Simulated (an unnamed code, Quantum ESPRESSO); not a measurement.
# Monolayer InSe: surface electronic structure, part 2 of 5

Aim: the bands that angle-resolved photoemission would see on monolayer InSe, and the vacuum level.

What experiments report for this system:
- Band energy, depth of valence band inversion: VBM (along Gamma-K) above the upper valence band at Gamma: 50 meV (micro-ARPES; exfoliated monolayer under graphene; 100 K; Noisy data; graphene-covered monolayer; inversion depth small compared with its uncertainty). “Indirect to direct gap crossover in two-dimensional InSe revealed by ARPES”, 2019, arxiv:1901.06943.

The unnamed code and Quantum ESPRESSO 7.5; DFT, PBEsol, plane-wave PAW, default files, scalar-relativistic (the session's first sound run).

So far: Starting point; Bands by layer.

## (2) Bands by layer (continued)

Simulated valence spectra by photon energy, shown to 13 eV, since a deeper line would dwarf them at some energies; the 100 % can be that line's tail at the edge; this run's widths, added to any smearing of the DOS itself: Gaussian 0.2 eV, Lorentzian 0.05 eV plus 0.03 an eV of depth. The intensity by binding energy, zero at the valence-band maximum; values in % of the maximum within 13 eV:

```tsv
binding energy (eV)	21.2 eV	150 eV	1486.7 eV	5414.7 eV	8047.8 eV
-1.0	0.464	0.534	0.470	0.499	0.400
-0.5	1.01	1.04	0.753	0.860	0.695
0.0	25.6	23.8	12.7	16.6	13.6
0.5	30.1	27.5	14.9	18.9	15.2
1.0	32.1	29.4	16.2	21.0	17.1
1.5	99.1	87.4	46.3	55.5	43.0
2.0	44.1	39.6	21.6	27.1	21.5
2.5	31.6	29.7	16.4	22.2	18.2
3.0	16.1	18.6	9.80	15.0	13.4
3.5	5.44	8.21	4.28	7.25	6.91
4.0	8.53	14.4	7.10	13.1	12.9
4.5	12.3	18.6	9.42	17.3	17.0
5.0	10.5	19.4	9.72	19.5	19.7
5.5	17.9	45.2	21.3	48.9	51.5
6.0	2.56	6.01	3.50	6.65	6.78
6.5	0.661	1.79	1.65	2.20	2.05
7.0	0.352	1.20	1.50	1.63	1.42
7.5	0.230	1.06	1.59	1.56	1.30
8.0	0.167	1.11	1.82	1.70	1.39
8.5	0.128	1.29	2.16	2.00	1.62
9.0	0.103	1.65	2.68	2.51	2.06
9.5	0.0844	2.34	3.48	3.40	2.84
10.0	0.0709	3.80	4.85	5.13	4.43
10.5	-	7.97	7.84	9.63	8.76
11.0	-	32.3	21.0	33.8	33.0
11.5	-	99.2	55.2	99.4	99.3
12.0	-	63.8	44.1	68.6	66.5
12.5	-	36.4	46.3	49.6	43.1
```

Maxima picked by a test of local sharpness, so broad peaks and shoulders can be missing; peaks within 0.45 eV of a curve's cut are left out. Valence peaks, by row, the first 40 of 52 rows:

```tsv
photon energy (eV)	binding energy (eV)	height (% of the maximum within 13 eV)	main shell	its share (%)
21.2	5.473	18.29	Se 4p	93.87
21.2	4.723	18.73	Se 4p	95.66
21.2	3.873	9.154	Se 4p	97.08
21.2	2.673	38.1	Se 4p	90.69
21.2	2.123	51.38	Se 4p	94
21.2	1.473	100	Se 4p	97.01
21.2	0.7729	53.02	Se 4p	94.3
21.2	0.07285	29.32	Se 4p	95.95
150	13.82	76.13	In 4d	73.11
150	11.47	100	Se 4s	94.89
150	5.423	47.57	In 5s	49.75
150	4.723	27.78	Se 4p	54.09
150	3.873	15.65	Se 4p	47.62
150	3.173	21.17	Se 4p	56.03
150	2.673	36.87	Se 4p	78.59
150	2.123	45.86	Se 4p	88.3
150	1.473	88.01	Se 4p	92.43
150	0.7729	48.59	Se 4p	86.27
150	0.07285	27.33	Se 4p	86.33
1487	13.72	535.9	In 4d	98.94
1487	11.47	55.38	Se 4s	54.44
1487	5.423	22.29	In 5s	45.91
1487	4.723	13.98	Se 4p	53.79
1487	3.873	7.634	Se 4p	48.87
1487	3.173	10.44	Se 4p	56.87
1487	2.673	20.27	Se 4p	71.55
1487	2.123	25.21	Se 4p	80.4
1487	1.473	46.69	Se 4p	87.22
1487	0.7729	26.48	Se 4p	79.27
1487	0.07285	14.6	Se 4p	80.9
5415	13.72	315.1	In 4d	95.38
5415	11.47	100	Se 4s	82.52
5415	5.423	51.45	In 5s	64.61
5415	4.723	26.02	In 5s	53.81
5415	3.873	14.2	In 5s	43.17
5415	3.223	18.05	Se 4p	35.62
5415	2.673	28.31	Se 4p	56.68
5415	2.123	31.7	Se 4p	70.78
5415	1.473	55.74	Se 4p	80.85
5415	0.7729	34.55	Se 4p	67.22
```

From the valence-band maximum. The planar mean, electrostatic potential by z:

z (Å), planar mean, electrostatic potential (eV) and a bar from the least value:
```
      0.0       5.98 ##############################
      0.5       5.98 ##############################
      1.0       5.98 ##############################
      1.5       5.98 ##############################
      2.0       5.98 ##############################
      2.5       5.98 ##############################
      3.0       5.98 ##############################
      3.5       5.98 ##############################
      4.0       5.98 ##############################
      4.5       5.98 ##############################
      5.0       5.96 ##############################
      5.5       5.89 ##############################
      6.0       5.56 #############################
      6.5       4.14 ##########################
      7.0      -0.01 ################
      7.5      -2.01 ###########
      8.0      -4.82 ####
      8.5      -6.64 
      9.0      -5.90 ##
      9.5      -1.19 #############
     10.0       2.86 #######################
     10.5       2.28 #####################
     11.0      -2.87 #########
     11.5      -6.43 #
     12.0      -6.59 
     12.5      -3.75 #######
     13.0      -1.53 ############
     13.5       1.01 ##################
     14.0       4.79 ###########################
     14.5       5.71 #############################
     15.0       5.92 ##############################
     15.5       5.97 ##############################
     16.0       5.98 ##############################
     16.5       5.98 ##############################
     17.0       5.98 ##############################
     17.5       5.98 ##############################
     18.0       5.98 ##############################
     18.5       5.98 ##############################
     19.0       5.98 ##############################
     19.5       5.98 ##############################
     20.0       5.98 ##############################
```

Shapes are the site's partial DOS without matrix elements, which overweights lines from ligand s bands. Intensity against emission energy less the core level's binding energy, zero at the valence-band maximum; read off at these points; values in % of the unpolarised maximum:

```tsv
emission energy less the core level's binding energy (eV)	Se K-beta valence	Se K-beta valence, E along x	Se K-beta valence, E along y	Se K-beta valence, E along z	Se L3-N1
-15.50	1.75	1.74	1.74	1.75	7.94
-15.00	2.06	2.06	2.06	2.07	12.7
-14.50	2.45	2.46	2.46	2.44	21.6
-14.00	2.81	2.85	2.85	2.72	30.0
-13.50	2.99	3.08	3.08	2.81	30.9
-13.00	3.02	3.13	3.13	2.79	38.4
-12.50	3.05	3.19	3.19	2.79	60.6
-12.00	3.15	3.30	3.30	2.84	88.6
-11.50	3.28	3.45	3.45	2.94	98.7
-11.00	3.45	3.62	3.62	3.10	67.7
-10.50	3.71	3.90	3.90	3.35	35.0
-10.00	4.11	4.32	4.32	3.69	19.3
-9.50	4.66	4.92	4.92	4.14	12.0
-9.00	5.41	5.74	5.74	4.73	8.22
-8.50	6.42	6.88	6.88	5.49	6.07
-8.00	7.81	8.46	8.46	6.50	4.78
-7.50	9.79	10.7	10.7	7.87	4.02
-7.00	12.7	14.1	14.1	9.77	3.70
-6.50	16.9	19.1	19.1	12.5	3.94
-6.00	22.7	26.0	26.0	16.1	5.36
-5.50	29.1	33.4	33.4	20.4	7.99
-5.00	34.5	39.4	39.4	24.8	7.51
-4.50	39.1	43.5	43.5	30.4	6.18
-4.00	44.5	47.2	47.2	39.2	6.00
-3.50	53.1	53.6	53.6	52.3	5.89
-3.00	66.1	64.4	64.4	69.5	5.75
-2.50	81.6	77.7	77.7	89.3	5.00
-2.00	95.1	88.8	88.8	108	4.59
-1.60	99.9	92.3	92.3	115	4.37
-1.50	99.9	92.1	92.1	115	4.21
-1.00	92.0	84.2	84.2	108	3.07
-0.50	76.2	67.7	67.7	93.0	2.23
0.00	57.9	49.1	49.1	75.4	1.54
0.50	41.1	34.0	34.0	55.4	1.04
1.00	28.7	23.8	23.8	38.5	0.791
```

Window up to 6.0 eV. Shell moments, by row:

```tsv
element	shell	occupied states an atom	centre of occupied part (eV)	rms width of occupied part (eV)	centre up to the window's top (eV)	rms width up to the window's top (eV)
Se	4s	1.745	-11.27	2.616	-9.811	5.122
Se	4p	4.428	-2.203	1.883	-0.9667	2.98
In	5s	1.128	-5.197	2.814	-1.845	4.759
In	5p	1.654	-4.002	4.035	0.9797	4.927
In	4d	9.985	-13.62	0.862	-13.61	1.03
```

Shapes are the site's partial DOS without matrix elements, which overweights lines from ligand s bands. Emission peaks, by row:

```tsv
line	energy (eV)	height (%)
Se K-beta valence	-1.573	100
Se K-beta valence, E along x	-1.573	92.28
Se K-beta valence, E along y	-1.573	92.28
Se K-beta valence, E along z	-1.523	115.5
Se L3-N1	-11.62	100
Se L3-N1	-5.323	8.326
```

The spectra weight each projected shell by its atomic cross section (Dirac–Hartree–Slater) and angular factor, for linear light with the analyser at 0° from the polarisation. Broadening, on top of any smearing of the DOS itself: a Gaussian of 0.2 eV and a Lorentzian of 0.05 eV plus 0.03 times the binding energy (full widths), Fermi edge at 300 K. Each atom is damped by exp[−depth/(λ cos θ)], θ = 60° from the normal, λ from the universal curve. Curves are cut 10 eV under the photon energy, above any shell that the free atom's threshold puts out of reach, or at the lower edge of the window: 10.4 eV at 21.2 eV, 16 eV at 150 eV, 16 eV at 1486.7 eV, 16 eV at 5414.7 eV and 16 eV at 8047.8 eV. Dipole terms alone, which is rough above 3 keV; no background, satellites or final-state effects.

How the area divides among the shells (%):

```tsv
shell	21.2 eV	150 eV	1486.7 eV	5414.7 eV	8047.8 eV
Se 4s	0.0	38.6	6.6	21.8	30.8
Se 4p	95.1	34.6	9.3	12.4	12.1
In 5s	0.0	8.2	1.9	7.5	11.4
In 5p	4.9	1.9	1.2	2.9	3.4
In 4d	0.0	16.7	81.0	55.4	42.3
```

Regions along c: top from 11.5 to 16.8 Å, middle from 8.9 to 11.5 Å. The top region's edge passes close to a layer, so the weights are only a guide.

States with weight above 0.08 nearest the zero at K of the zone, within the window kept, -5.7 to 5.0 eV (levels that the program groups as degenerate share a row):

```tsv
E (eV)	weight, total	weight, top	weight, middle
-5.53	1.00	0.34	0.33
-4.74	1.00	0.45	0.10
-3.23	1.00	0.42	0.16
-2.88	1.00	0.46	0.09
-1.81	1.00	0.38	0.24
-1.31	1.00	0.44	0.12
-1.13	1.00	0.23	0.53
2.51	1.00	0.21	0.58
3.25	1.00	0.34	0.33
4.05	1.00	0.20	0.59
```

States with weight above 0.08 nearest the zero at Γ of the zone, within the window kept, -5.7 to 5.0 eV (levels that the program groups as degenerate share a row):

```tsv
E (eV)	weight, total	weight, top	weight, middle
-5.47	1.00	0.19	0.62
-3.06	1.00	0.39	0.21
-0.50	2.00	0.95	0.10
-0.42	2.00	0.96	0.07
-0.07	1.00	0.38	0.24
1.62	1.00	0.44	0.13
2.77	1.00	0.43	0.13
```

States with weight above 0.08 nearest the zero at M of the zone, within the window kept, -5.7 to 5.0 eV (levels that the program groups as degenerate share a row):

```tsv
E (eV)	weight, total	weight, top	weight, middle
-4.93	1.00	0.45	0.10
-2.60	1.00	0.31	0.37
-1.59	1.00	0.45	0.10
-1.58	1.00	0.43	0.14
-1.40	1.00	0.47	0.06
-0.98	1.00	0.28	0.44
2.26	1.00	0.30	0.41
2.37	1.00	0.39	0.21
4.18	1.00	0.36	0.28
4.50	1.00	0.36	0.27
```

The largest force component on a free atom is 0.063 eV/Å, so the geometry isn't quite at rest for these settings.

## (3) With spin–orbit coupling

This step: DFT, PBEsol, plane-wave PAW, default files, with spin-orbit coupling (unnamed code).

Spin–orbit coupling splits and shifts levels of heavy atoms, so the bands are solved again with spinors.

The input, input.yaml:

```yaml
crystal:
  lattice:
    - [3.9999999999, 0.0, 0.0]
    - [-2.0, 3.4641016151, 0.0]
    - [0.0, 0.0, 20.357712]
  atoms:
    - { symbol: Se, position: [0.3333333333, 0.6666666667, 0.6301631749] }
    - { symbol: In, position: [0.6666666667, 0.3333333333, 0.5676681038] }
    - { symbol: In, position: [0.6666666667, 0.3333333333, 0.4323987051] }
    - { symbol: Se, position: [0.3333333333, 0.6666666667, 0.3699358502] }
kpoints:
  mp_grid: { grid: [6, 6, 1] }
  band_path:
    path:
      - [0.3333333333333, 0.3333333333333, 0.0]
      - [0.0, 0.0, 0.0]
      - [0.5, 0.0, 0.0]
      - [0.3333333333333, 0.3333333333333, 0.0]
    npoints: 20
scf:
  occupations: { method: fermi_dirac, width: 0.02 }
  n_extra_bands: 16
hamiltonian:
  xc: pbesol
  pseudopotentials: { kind: paw_fr }
output:
  forces: true
  write_potential: true
  volumetric_format: []
  fatbands: true
magnetization:
  noncollinear: true
  spin_orbit: true
```

Started as:

```
dft run input.yaml --threads 8 --pin off --max-ram 14336MiB --backend cpu --events-out ev --progress --plain --runs-dir out
```

Numbers of over 12 decimals in the logs are rounded to 6 here.

The log of the run:

```text
[...]
non-collinear run that drives no moment, with spin-orbit: no starting moment large enough to seed its density (crystal.atoms[].spin), no starting occupations that ask for one, no magnetisation constraint and no magnetic field, so the semilocal B_xc is pinned to zero
Crystal: 4 atoms, lattice volume = 282.085 Å³
Basis set: ecut = 420 eV, 5553 PW (Γ), exchange–correlation on 54×54×288 points (8 copies of the dense FFT grid, shifted against one another)
Bands: 74, of which v1, the nominal top of the filled ones, is band 58 counted from 1 (57 counted from 0)
Symmetry: 12 space group operations + 12 with time reversal
[...]
k-points: 7 of 36 (time reversal used)
Projection manifold: j_resolved (fully-relativistic pseudo-atomic orbitals)
[...]
iter 1 solved again at ethr=2.99e-3 eV; its pass at ethr=3.10e-3 eV (dr2=1.74e0 eV) is discarded
SCF iter   1: F=—  HF=-21905.660473 eV  |F-HF|=—  |Δ(HF+E_count)|=         —  Δρ=1.89e-2  dr2=1.75e0  dr2_m=0.00e0 (ungated)  ethr=2.99e-3  |M|=0.00e0 ∫|m|=0.00e0 μB  |m|>n=0.0e0 m-floor=0.0e0 τ_xc=0.0e0  β_m=0.30  ⟨swp⟩=2.3  Hψ=3562  notcnv=0
[...]
spin=Noncollinear: Resta preconditioning applied to the charge; magnetization (m_x, m_y, m_z) channels mix plain (no charge-response kernel on spin).
SCF iter   2: F=—  HF=-21905.272110 eV  |F-HF|=—  |Δ(HF+E_count)|=   3.88e-1  Δρ=1.16e-2  dr2=4.41e-1  dr2_m=0.00e0 (ungated)  ethr=2.99e-3  |M|=0.00e0 ∫|m|=0.00e0 μB  |m|>n=0.0e0 m-floor=0.0e0 τ_xc=0.0e0  β_m=0.43  ⟨swp⟩=3.1  Hψ=713  notcnv=0
[...]
SCF iter   8: F=-21905.178959 eV  HF=-21905.178959 eV  |F-HF|=1.67e-8  |Δ(HF+E_count)|=   1.05e-6  Δρ=3.87e-6  dr2=4.33e-8  dr2_m=0.00e0 (ungated)  ethr=1.72e-10  |M|=0.00e0 ∫|m|=0.00e0 μB  |m|>n=0.0e0 m-floor=0.0e0 τ_xc=0.0e0  ⟨swp⟩=18.6  Hψ=4569  notcnv=0
SCF 1 converged in 8 iterations: F = -21905.178959 eV  dr2 = 4.33e-8
[...]
NSCF: frozen V_eff on 61 k-points
SCF converged after 8 iterations
Magnetization: |M| = 0.0000 μB,  M = (+0.0000, +0.0000, +0.0000) μB
Absolute magnetization: 0.0000 μB (∫|m|)
  site 0: m = (+0.0000, +0.0000, +0.0000) μB, |m| = 0.0000 μB  (R = 1.09 Å)
  site 1: m = (+0.0000, +0.0000, +0.0000) μB, |m| = 0.0000 μB  (R = 1.09 Å)
  site 2: m = (+0.0000, +0.0000, +0.0000) μB, |m| = 0.0000 μB  (R = 1.09 Å)
  site 3: m = (+0.0000, +0.0000, +0.0000) μB, |m| = 0.0000 μB  (R = 1.09 Å)
Free energy (F): -21905.178959 eV
[...]
Internal energy: -21905.178959 eV  (E = F + TS)
E sigma→0 (E₀):  -21905.178959 eV
Fermi energy:    -0.010946 eV
[...]
--- Forces (eV/Å), atoms counted from 1 ---
  atom   1  Se     0.00000000    -0.00000000     0.05848914
  atom   2  In     0.00000000     0.00000000     0.03961144
  atom   3  In     0.00000000     0.00000000    -0.03961144
  atom   4  Se     0.00000000    -0.00000000    -0.05848914
  max |Σ_I F_I| component: 1.85e-17 eV/Å
--- Band table (eV; the first three rows and the last of 7) ---
  k-point 0: bands = [... 54 lower, -1.1248, -1.1248, -0.8644, -0.8644, 0.7713, 0.7713, 1.9080, 1.9080, ... 12 higher]
  k-point 1: bands = [... 54 lower, -1.5648, -1.5648, -0.8297, -0.8297, 1.7506, 1.7506, 2.5724, 2.5724, ... 12 higher]
  k-point 2: bands = [... 54 lower, -2.0530, -2.0530, -1.2010, -1.2010, 1.5808, 1.5808, 1.8443, 1.8443, ... 12 higher]
  k-point 6: bands = [... 54 lower, -2.1952, -2.1392, -2.0301, -1.9373, 1.6484, 1.6688, 2.3241, 2.4617, ... 12 higher]
```

Wall time 62 s (8 threads of Arm Neoverse V1, shared host); peak memory 2.9 GiB.

Numbers from this step:

* free energy: -21905.1790 eV
* Fermi energy: -0.01095 eV
* gap on the k-mesh: 1.601 eV
* gap on the path: 1.591 eV
* least direct gap on the path: 1.636 eV
* valence top on path: 0.0099 eV
* ionisation potential, upper face: 5.955 eV
* upper vacuum level less the lowest empty level (Kohn–Sham affinity): 4.354 eV
* ionisation potential, lower face: 5.955 eV

Electronic bands along the path, in eV, zero at the valence-band maximum; v1 is the highest filled band, c1 the lowest empty one:

```tsv
point	v4	v3	v2	v1	c1	c2	c3	c4
K	-1.37	-1.31	-1.20	-1.11	2.48	2.50	3.15	3.29
halfway	-1.48	-1.43	-0.16	-0.14	3.09	3.19	3.27	3.30
Γ	-0.29	-0.29	-0.04	-0.04	1.60	1.60	2.74	2.74
halfway	-0.99	-0.99	-0.09	-0.09	2.80	2.80	2.83	2.83
M	-1.44	-1.44	-0.98	-0.98	2.23	2.23	2.36	2.36
halfway	-1.43	-1.38	-1.03	-0.98	2.60	2.62	2.88	2.97
K	-1.37	-1.31	-1.20	-1.11	2.48	2.50	3.15	3.29
```

Side by side:

```tsv
quantity	this run	base run	difference
ionisation potential, upper face (eV)	5.9553	5.9807	-0.0254
upper vacuum level less the lowest empty level (Kohn–Sham affinity) (eV)	4.3543	4.3624	-0.00810
gap on the k-mesh (eV)	1.6010	1.6184	-0.0174
```

The path shows an indirect gap of 1.59 eV (valence top between K and Γ, conduction bottom at Γ). The least direct gap is 1.64 eV.

[end of part 2 of 5]

[Logs are printed without paths, hosts, clocks, repeated set-up lines and the standing remarks that a program may print on its own settings, such as how far it seeks lower states.]

[Hosts, paths, dates, database ids (printed as entryN), source tags and the programs' standing remarks are cut or masked in the printed files.]

[Maps of the electrostatic potential energy from the unnamed code leave out the sawtooth potential of an applied field or a dipole correction, so their vacuum need not be flat; work functions include it.]
